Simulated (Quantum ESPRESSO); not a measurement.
## Germanium (Fd-3m): zone-centre phonons

Which modes does Germanium (Fd-3m) have at the zone centre?

Main program and level: Quantum ESPRESSO 7.5; DFT PBEsol, scalar-relativistic, plane waves, PseudoDojo norm-conserving pseudopotentials.

## Step 1: The structure

Symmetry: Fd-3m, No. 227, cubic system. The conventional cell has a = 5.658 Å, b = 5.658 Å, c = 5.658 Å, α = 90.00°, β = 90.00°, γ = 90.00°. Nearest to Ge lie 4 Ge at 2.45 Å.

## Step 2: A probe with smearing

A cheap run with smearing and empty bands tells whether the crystal has a gap, which decides between fixed occupations and smearing later on.

probe.in

```
&CONTROL
  calculation = 'scf'
  prefix      = 'x'
  outdir      = './tmp'
  pseudo_dir  = './pseudo'
  tprnfor     = .true.
  tstress     = .true.
  verbosity   = 'high'
/
&SYSTEM
  ibrav       = 0
  nat         = 2
  ntyp        = 1
  ecutwfc     = 86.0
  occupations = 'smearing'
  smearing    = 'gaussian'
  degauss     = 0.01
/
&ELECTRONS
  conv_thr         = 1.0d-07
  mixing_beta      = 0.7
  electron_maxstep = 100
/
ATOMIC_SPECIES
 Ge     72.6300  Ge.upf
CELL_PARAMETERS angstrom
    -2.828910000    0.000000000    2.828910000
     0.000000000    2.828910000    2.828910000
    -2.828910000    2.828910000    0.000000000
ATOMIC_POSITIONS crystal
 Ge     0.500000000   0.500000000   0.500000000
 Ge     0.250000000   0.250000000   0.250000000
K_POINTS automatic
 6 6 6 0 0 0
```

The run is started by

```sh
$ OMP_NUM_THREADS=1 mpirun -n 4 pw.x -nk 4 -in probe.in > probe.out
```

Log:

```text
[banners, grids, parts of the stress and lines that vanish by symmetry left out]
Program PWSCF v.7.5
     Message from routine setup:
     using ibrav=0 with symmetry is DISCOURAGED, use correct ibrav instead
[...]
kinetic-energy cutoff     =      86.0000  Ry
     charge density cutoff     =     344.0000  Ry
     scf convergence threshold =      1.0E-07
[...]
Exchange-correlation= PBESOL
                           (   1   4  10   8   0   0   0)
[...]
48 Sym. Ops., with inversion, found (24 have fractional translation)
[...]
(     0          1          0      )
                  (     0          0          1      )
[...]
(  0.0000000  1.0000000  0.0000000 )
                  ( -0.0000000 -0.0000000  1.0000000 )
[...]
(     1          0         -1      )
[...]
(     0          1         -1      )       (  0.2500000 )
                  (     0          1          0      )       (  0.2500000 )
[...]
( -1.0000000  0.0000000  0.0000000 )       (  0.3535534 )
                  (  0.0000000  1.0000000 -0.0000000 )       (  0.3535534 )
[...]
number of k points=    16  Gaussian smearing, width (Ry)=  0.0100
[...]
End of self-consistent calculation
[...]
the Fermi energy is     9.4420 ev
!    total energy              =    -356.80373785 Ry
[...]
convergence has been achieved in   5 iterations
[...]
atom    1 type  1   force =    -0.00000000   -0.00000000   -0.00000000
     atom    2 type  1   force =     0.00000000    0.00000000    0.00000000
[...]
Total force =     0.000000     Total SCF correction =     0.000000
[...]
total   stress  (Ry/bohr**3)                   (kbar)     P=        7.29
[...]
XML data file, charge density, pseudopotentials, collected wavefunctions

   JOB DONE.
```

The job ended after 4.6 s (4 MPI ranks of Arm Neoverse V2, shared host).

Read from the output:

- volume per atom: 22.64 Å³
- pressure: 0.729 GPa
- gap on the k-mesh: 0 eV

No gap opens on this mesh, so smearing is kept; the start stands at 0.73 GPa.

## Step 3: Relaxing the cell and atoms

The relaxation runs at a cutoff a fifth above that of the response, since stress converges more slowly with the basis than frequencies do. Forces and stress are brought to rest with tight thresholds.

relax.in

```
&CONTROL
  calculation   = 'vc-relax'
  prefix        = 'x'
  outdir        = './tmp'
  pseudo_dir    = './pseudo'
  tprnfor       = .true.
  tstress       = .true.
  forc_conv_thr = 2.0d-05
  etot_conv_thr = 1.0d-07
  nstep         = 40
/
&SYSTEM
  ibrav       = 0
  nat         = 2
  ntyp        = 1
  ecutwfc     = 103
  occupations = 'smearing'
  smearing    = 'mv'
  degauss     = 0.02
/
&ELECTRONS
  conv_thr         = 1.0d-11
  mixing_beta      = 0.7
  electron_maxstep = 100
/
&IONS
/
&CELL
  press_conv_thr = 0.2
/
ATOMIC_SPECIES
 Ge     72.6300  Ge.upf
CELL_PARAMETERS angstrom
    -2.828910000    0.000000000    2.828910000
     0.000000000    2.828910000    2.828910000
    -2.828910000    2.828910000    0.000000000
ATOMIC_POSITIONS crystal
 Ge     0.500000000   0.500000000   0.500000000
 Ge     0.250000000   0.250000000   0.250000000
K_POINTS automatic
 12 12 12 0 0 0
```

The run is started by

```sh
$ OMP_NUM_THREADS=1 mpirun -n 4 pw.x -nk 4 -in relax.in > relax.out
```

Log:

```text
[banners, grids, parts of the stress and lines that vanish by symmetry left out]
[banner, memory and clock lines left out]
Program PWSCF v.7.5

[...]
kinetic-energy cutoff     =     103.0000  Ry
     charge density cutoff     =     412.0000  Ry
     scf convergence threshold =      1.0E-11
[...]
energy convergence thresh.=      1.0E-07
     force convergence thresh. =      2.0E-05
     press convergence thresh. =      2.0E-01
     Exchange-correlation= PBESOL
                           (   1   4  10   8   0   0   0)
[...]
48 Sym. Ops., with inversion, found (24 have fractional translation)
[...]
number of k points=    72  Marzari-Vanderbilt smearing, width (Ry)=  0.0200
[...]
End of self-consistent calculation
[...]
the Fermi energy is     9.4248 ev
!    total energy              =    -356.80700998 Ry
[...]
convergence has been achieved in   8 iterations
[...]
atom    1 type  1   force =     0.00000000    0.00000000    0.00000000
     atom    2 type  1   force =     0.00000000    0.00000000    0.00000000
     Total force =     0.000000     Total SCF correction =     0.000000
[...]
total   stress  (Ry/bohr**3)                   (kbar)     P=        6.52
[...]
number of bfgs steps    =   0
[...]
CELL_PARAMETERS (angstrom)
[...]
ATOMIC_POSITIONS (crystal)
Ge               0.5000000000        0.5000000000        0.5000000000
Ge               0.2500000000        0.2500000000        0.2500000000
[...]
New effective cutoffs (rho, wfc):  410.75  102.77
[...]
End of self-consistent calculation
[...]
the Fermi energy is     9.3740 ev
!    total energy              =    -356.80704709 Ry
[...]
convergence has been achieved in   5 iterations
[...]
atom    1 type  1   force =    -0.00000000    0.00000000   -0.00000000
     atom    2 type  1   force =     0.00000000    0.00000000   -0.00000000
     Total force =     0.000000     Total SCF correction =     0.000000
[...]
total   stress  (Ry/bohr**3)                   (kbar)     P=        4.23
[...]
number of bfgs steps    =   1
[...]
CELL_PARAMETERS (angstrom)
[...]
ATOMIC_POSITIONS (crystal)
Ge               0.5000000000        0.5000000000        0.5000000000
Ge               0.2500000000        0.2500000000        0.2500000000
[...]
New effective cutoffs (rho, wfc):  409.75  102.52
[...]
End of self-consistent calculation
[...]
the Fermi energy is     9.3185 ev
!    total energy              =    -356.80706975 Ry
[...]
convergence has been achieved in   7 iterations
[...]
atom    1 type  1   force =     0.00000000   -0.00000000    0.00000000
     atom    2 type  1   force =    -0.00000000    0.00000000    0.00000000
     Total force =     0.000000     Total SCF correction =     0.000000
[...]
total   stress  (Ry/bohr**3)                   (kbar)     P=        1.74
[...]
number of bfgs steps    =   2
[...]
CELL_PARAMETERS (angstrom)
[...]
ATOMIC_POSITIONS (crystal)
[...]
New effective cutoffs (rho, wfc):  409.06  102.35
[...]
End of self-consistent calculation
[...]
the Fermi energy is     9.2797 ev
!    total energy              =    -356.80707445 Ry
[...]
convergence has been achieved in   6 iterations
[...]
atom    1 type  1   force =    -0.00000000   -0.00000000    0.00000000
     atom    2 type  1   force =    -0.00000000    0.00000000   -0.00000000
     Total force =     0.000000     Total SCF correction =     0.000000
[...]
total   stress  (Ry/bohr**3)                   (kbar)     P=        0.02
[...]
number of bfgs steps    =   3
[...]
small trust_radius: resetting bfgs history
[...]
CELL_PARAMETERS (angstrom)
[...]
ATOMIC_POSITIONS (crystal)
[...]
New effective cutoffs (rho, wfc):  409.05  102.35
[...]
End of self-consistent calculation
[...]
the Fermi energy is     9.2795 ev
!    total energy              =    -356.80707445 Ry
[...]
convergence has been achieved in   3 iterations
[...]
atom    1 type  1   force =    -0.00000000    0.00000000   -0.00000000
     atom    2 type  1   force =     0.00000000   -0.00000000   -0.00000000
     Total force =     0.000000     Total SCF correction =     0.000000
[...]
total   stress  (Ry/bohr**3)                   (kbar)     P=        0.02
[...]
bfgs converged in   5 scf cycles and   4 bfgs steps
[...]
End of BFGS Geometry Optimization
     Final enthalpy           =    -356.8070744508 Ry
     File ./tmp/x.bfgs deleted, as requested
[...]
CELL_PARAMETERS (angstrom)
[...]
ATOMIC_POSITIONS (crystal)
Ge               0.5000000000        0.5000000000        0.5000000000
Ge               0.2500000000        0.2500000000        0.2500000000
[...]
Final scf calculation at the relaxed structure.
[...]
kinetic-energy cutoff     =     103.0000  Ry
     charge density cutoff     =     412.0000  Ry
     scf convergence threshold =      1.0E-13
[...]
press convergence thresh. =      2.0E-01
     Exchange-correlation= PBESOL
                           (   1   4  10   8   0   0   0)
[...]
48 Sym. Ops., with inversion, found (24 have fractional translation)
[...]
number of k points=    72  Marzari-Vanderbilt smearing, width (Ry)=  0.0200
[...]
End of self-consistent calculation
[...]
the Fermi energy is     9.2795 ev
!    total energy              =    -356.80707493 Ry
[...]
convergence has been achieved in  11 iterations
[...]
atom    1 type  1   force =     0.00000000    0.00000000   -0.00000000
     atom    2 type  1   force =     0.00000000   -0.00000000    0.00000000
     Total force =     0.000000     Total SCF correction =     0.000000
[...]
total   stress  (Ry/bohr**3)                   (kbar)     P=        0.02
[...]
XML data file, charge density, pseudopotentials, collected wavefunctions
```

Wall time 2.9 min (4 MPI ranks).

Step by step:

```
step  energy less that of the first step (eV)  largest force (eV/Å)  pressure (GPa)  volume (Å³)
   1                                   0.0000                0.0000            0.65        45.28
   2                                  -0.0005                0.0000            0.42        45.43
   3                                  -0.0008                0.0000            0.17        45.59
   4                                  -0.0009                0.0000            0.00        45.71
   5                                  -0.0009                0.0000            0.00        45.71
   6                                  -0.0009                0.0000            0.00        45.71
```

```
conventional cell, symmetrised  before  after  change
                         a (Å)   5.658  5.676  +0.3 %
                         b (Å)   5.658  5.676  +0.3 %
                         c (Å)   5.658  5.676  +0.3 %
              volume (Å³/atom)   22.64  22.86  +1.0 %
```

Final coordinates:

```cif
data_structure
_symmetry_space_group_name_H-M 'P 1'
_symmetry_Int_Tables_number 1
_cell_length_a 4.0134
_cell_length_b 4.0134
_cell_length_c 4.0134
_cell_angle_alpha 60.000
_cell_angle_beta 60.000
_cell_angle_gamma 60.000
_cell_volume 45.71
loop_
_atom_site_label
_atom_site_type_symbol
_atom_site_fract_x
_atom_site_fract_y
_atom_site_fract_z
_atom_site_occupancy
Ge1 Ge 0.50000 0.50000 0.50000 1
Ge2 Ge 0.25000 0.25000 0.25000 1
```

The last row of the table of steps is pw.x's closing run on a basis chosen anew for the final cell, so its energy can jump.

This step gave:

```yaml
volume_per_atom: 22.86 Å³
pressure: 0.002 GPa
```

The volume changes by +1.0 % from the cell with which this run began.

## Step 4: Ground state

The response is built on this ground state, so it is converged far tighter than an energy would need. Smearing stays on, as the first look found no gap above 0.3 eV.

scf.in

```
&CONTROL
  calculation = 'scf'
  prefix      = 'x'
  outdir      = './tmp'
  pseudo_dir  = './pseudo'
  tprnfor     = .true.
  tstress     = .true.
/
&SYSTEM
  ibrav       = 0
  nat         = 2
  ntyp        = 1
  ecutwfc     = 86.0
  occupations = 'smearing'
  smearing    = 'mv'
  degauss     = 0.02
/
&ELECTRONS
  conv_thr         = 1.0d-12
  mixing_beta      = 0.7
  electron_maxstep = 100
/
ATOMIC_SPECIES
 Ge     72.6300  Ge.upf
CELL_PARAMETERS angstrom
    -2.837919481    0.000000000    2.837919481
     0.000000000    2.837919481    2.837919481
    -2.837919481    2.837919481    0.000000000
ATOMIC_POSITIONS crystal
 Ge     0.500000000   0.500000000   0.500000000
 Ge     0.250000000   0.250000000   0.250000000
K_POINTS automatic
 12 12 12 0 0 0
```

The run is started by

```sh
$ OMP_NUM_THREADS=1 mpirun -n 4 pw.x -nk 4 -in scf.in > scf.out
```

Log:

```text
[banners, grids, parts of the stress and lines that vanish by symmetry left out]
[banner, memory and clock lines left out]
Program PWSCF v.7.5

[...]
kinetic-energy cutoff     =      86.0000  Ry
     charge density cutoff     =     344.0000  Ry
     scf convergence threshold =      1.0E-12
[...]
Exchange-correlation= PBESOL
                           (   1   4  10   8   0   0   0)
[...]
48 Sym. Ops., with inversion, found (24 have fractional translation)
[...]
number of k points=    72  Marzari-Vanderbilt smearing, width (Ry)=  0.0200
[...]
End of self-consistent calculation
[...]
the Fermi energy is     9.2795 ev
!    total energy              =    -356.80705534 Ry
[...]
convergence has been achieved in   9 iterations
[...]
atom    1 type  1   force =    -0.00000000   -0.00000000   -0.00000000
     atom    2 type  1   force =    -0.00000000    0.00000000   -0.00000000
     Total force =     0.000000     Total SCF correction =     0.000000
[...]
total   stress  (Ry/bohr**3)                   (kbar)     P=       -0.03
[...]
XML data file, charge density, pseudopotentials, collected wavefunctions
```

Wall time 23 s (4 MPI ranks); 90 s of CPU time.

Numbers from this step:

- pressure: -0.003000 GPa

The cell stands at -0.0030 GPa, close enough for phonons.

## Step 5: Linear response at Γ

At q = 0 one unit cell holds all displacements; symmetry groups them into irreducible representations that are solved one by one. With smeared occupations no response to a homogeneous field can be asked.

ph.in

```
phonons
&INPUTPH
  prefix       = 'x'
  outdir       = './tmp'
  fildyn       = 'g.dyn'
  tr2_ph       = 1.0d-18
  alpha_mix(1) = 0.4
  nmix_ph      = 8
/
0.000000000000 0.000000000000 0.000000000000
```

The run is started by

```sh
$ OMP_NUM_THREADS=1 mpirun -n 4 ph.x -nk 4 -in ph.in > ph.out
```

Log:

```text
[banners, grids, parts of the stress and lines that vanish by symmetry left out]
[banner, memory and clock lines left out]
Program PHONON v.7.5

     ./tmp/x.save/

     IMPORTANT: XC functional enforced from input :
     Exchange-correlation= PBESOL
                           (   1   4  10   8   0   0   0)
     Any further DFT definition will be discarded
     Please, verify this is what you really want

     G-vector sticks info

     Reading collected, re-writing distributed wavefunctions in ./tmp/

     Number and degeneracy of irreps per q-point
       N         xq(1)         xq(2)         xq(3)   N irreps
       1   0.000000000   0.000000000   0.000000000       2
        3   3

     Calculation of q =    0.0000000   0.0000000   0.0000000

     phonons

     bravais-lattice index     =            0
     lattice parameter (alat)  =       7.5843  a.u.
     unit-cell volume          =     308.4799 (a.u.)^3
     number of atoms/cell      =            2
     number of atomic types    =            1
     kinetic-energy cut-off    =      86.0000  Ry
     charge density cut-off    =     344.0000  Ry
     convergence threshold     =      1.0E-18
     beta                      =       0.4000
     number of iterations used =            8
     Exchange-correlation= PBESOL
                           (   1   4  10   8   0   0   0)

     celldm(1)=    7.58427  celldm(2)=    0.00000  celldm(3)=    0.00000
     celldm(4)=    0.00000  celldm(5)=    0.00000  celldm(6)=    0.00000

     crystal axes: (cart. coord. in units of alat)
               a(1) = ( -0.7071  0.0000  0.7071 )
               a(2) = (  0.0000  0.7071  0.7071 )
               a(3) = ( -0.7071  0.7071  0.0000 )

     reciprocal axes: (cart. coord. in units 2 pi/alat)
               b(1) = ( -0.7071 -0.7071  0.7071 )
               b(2) = (  0.7071  0.7071  0.7071 )
               b(3) = ( -0.7071  0.7071 -0.7071 )

     Atoms inside the unit cell:

     Cartesian axes

     site n.  atom      mass           positions (alat units)
        1  Ge     72.6300   tau(    1) = (   -0.70711    0.70711    0.70711  )
        2  Ge     72.6300   tau(    2) = (   -0.35355    0.35355    0.35355  )

     Computing dynamical matrix for
                    q = (   0.0000000   0.0000000   0.0000000 )

     49 Sym.Ops. (with q -> -q+G )

     G cutoff =  501.2179  (  33223 G-vectors)     FFT grid: ( 48, 48, 48)

     number of k points=    72  Marzari-Vanderbilt smearing, width (Ry)=  0.0200
                       cart. coord. in units 2pi/alat
        k(    1) = (   0.0000000   0.0000000   0.0000000), wk =   0.0011574
        k(    2) = (  -0.0589256   0.0589256  -0.0589256), wk =   0.0092593
        k(    3) = (  -0.1178511   0.1178511  -0.1178511), wk =   0.0092593
        [... further k-points left out ...]

     PseudoPot. # 1 for Ge read from file:
     ./pseudo/Ge.upf
     Pseudo is Norm-conserving + core correction, Zval = 14.0
     Using radial grid of 1560 points,  6 beta functions with:
                l(1) =   0
                l(2) =   0
                l(3) =   1
                l(4) =   1
                l(5) =   2
                l(6) =   2

     Mode symmetry, O_h (m-3m)  point group:

     Atomic displacements:
     There are    2 irreducible representations

     Representation     1      3 modes -  To be done

     Representation     2      3 modes -  To be done

     Alpha used in Ewald sum =   2.8000

     Representation #   1 modes #   1   2   3

     Self-consistent Calculation
      iter #   1   av.it.:  10.9
      thresh= 1.000E-02 alpha_mix =  0.400 |ddv_scf|^2 =  3.282E-06
      iter #   2   av.it.:  16.3
      thresh= 1.812E-04 alpha_mix =  0.400 |ddv_scf|^2 =  7.124E-08
      iter #   3   av.it.:  16.5
      thresh= 2.669E-05 alpha_mix =  0.400 |ddv_scf|^2 =  2.225E-09
      iter #   4   av.it.:  15.6
      thresh= 4.717E-06 alpha_mix =  0.400 |ddv_scf|^2 =  3.925E-11
      iter #   5   av.it.:  15.4
      thresh= 6.265E-07 alpha_mix =  0.400 |ddv_scf|^2 =  3.043E-12
      iter #   6   av.it.:  16.0
      thresh= 1.744E-07 alpha_mix =  0.400 |ddv_scf|^2 =  1.050E-13
      iter #   7   av.it.:  16.6
      thresh= 3.240E-08 alpha_mix =  0.400 |ddv_scf|^2 =  2.247E-15
      iter #   8   av.it.:  15.9
      thresh= 4.741E-09 alpha_mix =  0.400 |ddv_scf|^2 =  8.328E-17
      iter #   9   av.it.:  16.2
      thresh= 9.126E-10 alpha_mix =  0.400 |ddv_scf|^2 =  3.629E-18
      iter #  10   av.it.:  17.3
      thresh= 1.905E-10 alpha_mix =  0.400 |ddv_scf|^2 =  1.625E-20

     End of self-consistent calculation

     Convergence has been achieved

     Representation #   2 modes #   4   5   6

     Self-consistent Calculation
      iter #   1   av.it.:  10.8
      thresh= 1.000E-02 alpha_mix =  0.400 |ddv_scf|^2 =  2.442E-06
      iter #   2   av.it.:  16.3
      thresh= 1.563E-04 alpha_mix =  0.400 |ddv_scf|^2 =  5.374E-08
      iter #   3   av.it.:  16.4
      thresh= 2.318E-05 alpha_mix =  0.400 |ddv_scf|^2 =  2.846E-09
      iter #   4   av.it.:  15.9
      thresh= 5.335E-06 alpha_mix =  0.400 |ddv_scf|^2 =  2.031E-11
      iter #   5   av.it.:  15.1
      thresh= 4.507E-07 alpha_mix =  0.400 |ddv_scf|^2 =  3.119E-12
      iter #   6   av.it.:  16.2
      thresh= 1.766E-07 alpha_mix =  0.400 |ddv_scf|^2 =  4.505E-14
      iter #   7   av.it.:  16.9
      thresh= 2.123E-08 alpha_mix =  0.400 |ddv_scf|^2 =  2.703E-16
      iter #   8   av.it.:  14.9
      thresh= 1.644E-09 alpha_mix =  0.400 |ddv_scf|^2 =  7.518E-17
      iter #   9   av.it.:  16.6
      thresh= 8.671E-10 alpha_mix =  0.400 |ddv_scf|^2 =  3.586E-19

     End of self-consistent calculation

     Convergence has been achieved

     Number of q in the star =    1
     List of q in the star:
          1   0.000000000   0.000000000   0.000000000

     Diagonalizing the dynamical matrix

     q = (    0.000000000   0.000000000   0.000000000 )

 **************************************************************************
     freq (    1) =      -0.472089 [THz] =     -15.747193 [cm-1]
     freq (    2) =      -0.472089 [THz] =     -15.747193 [cm-1]
     freq (    3) =      -0.472089 [THz] =     -15.747193 [cm-1]
     freq (    4) =       8.382441 [THz] =     279.608127 [cm-1]
     freq (    5) =       8.382441 [THz] =     279.608127 [cm-1]
     freq (    6) =       8.382441 [THz] =     279.608127 [cm-1]
 **************************************************************************

     Mode symmetry, O_h (m-3m)  point group:

     freq (   1-   3) =        -15.7  [cm-1]   --> T_1u G_15  G_4- I
     freq (   4-   6) =        279.6  [cm-1]   --> T_2g G_25' G_5+ R
```

Elapsed: 8.3 min, on 4 MPI ranks; 33 min of CPU time.

Numbers from this step:

```yaml
largest_acoustic_frequency_at_the_zone_centre_before_the_sum_rule: -15.75 cm⁻¹
highest_optical_zone_centre_mode_no_lo_to_term: 279.6 cm⁻¹
lowest_optical_zone_centre_mode: 279.6 cm⁻¹
```

The acoustic modes at Γ come out as far as 15.8 cm⁻¹ from zero, where they should vanish, a sizeable error of basis and grid or of the response kernel of this functional.

[end of part 1 of 2]

[Host names and launcher messages were left out of these logs when they were recorded.]

[Logs are printed without paths, hosts, clocks, repeated set-up lines and the standing remarks that a program may print on its own settings, such as how far it seeks lower states.]

[Hosts, paths, dates, database ids (printed as entryN), source tags and the programs' standing remarks are cut or masked in the printed files.]
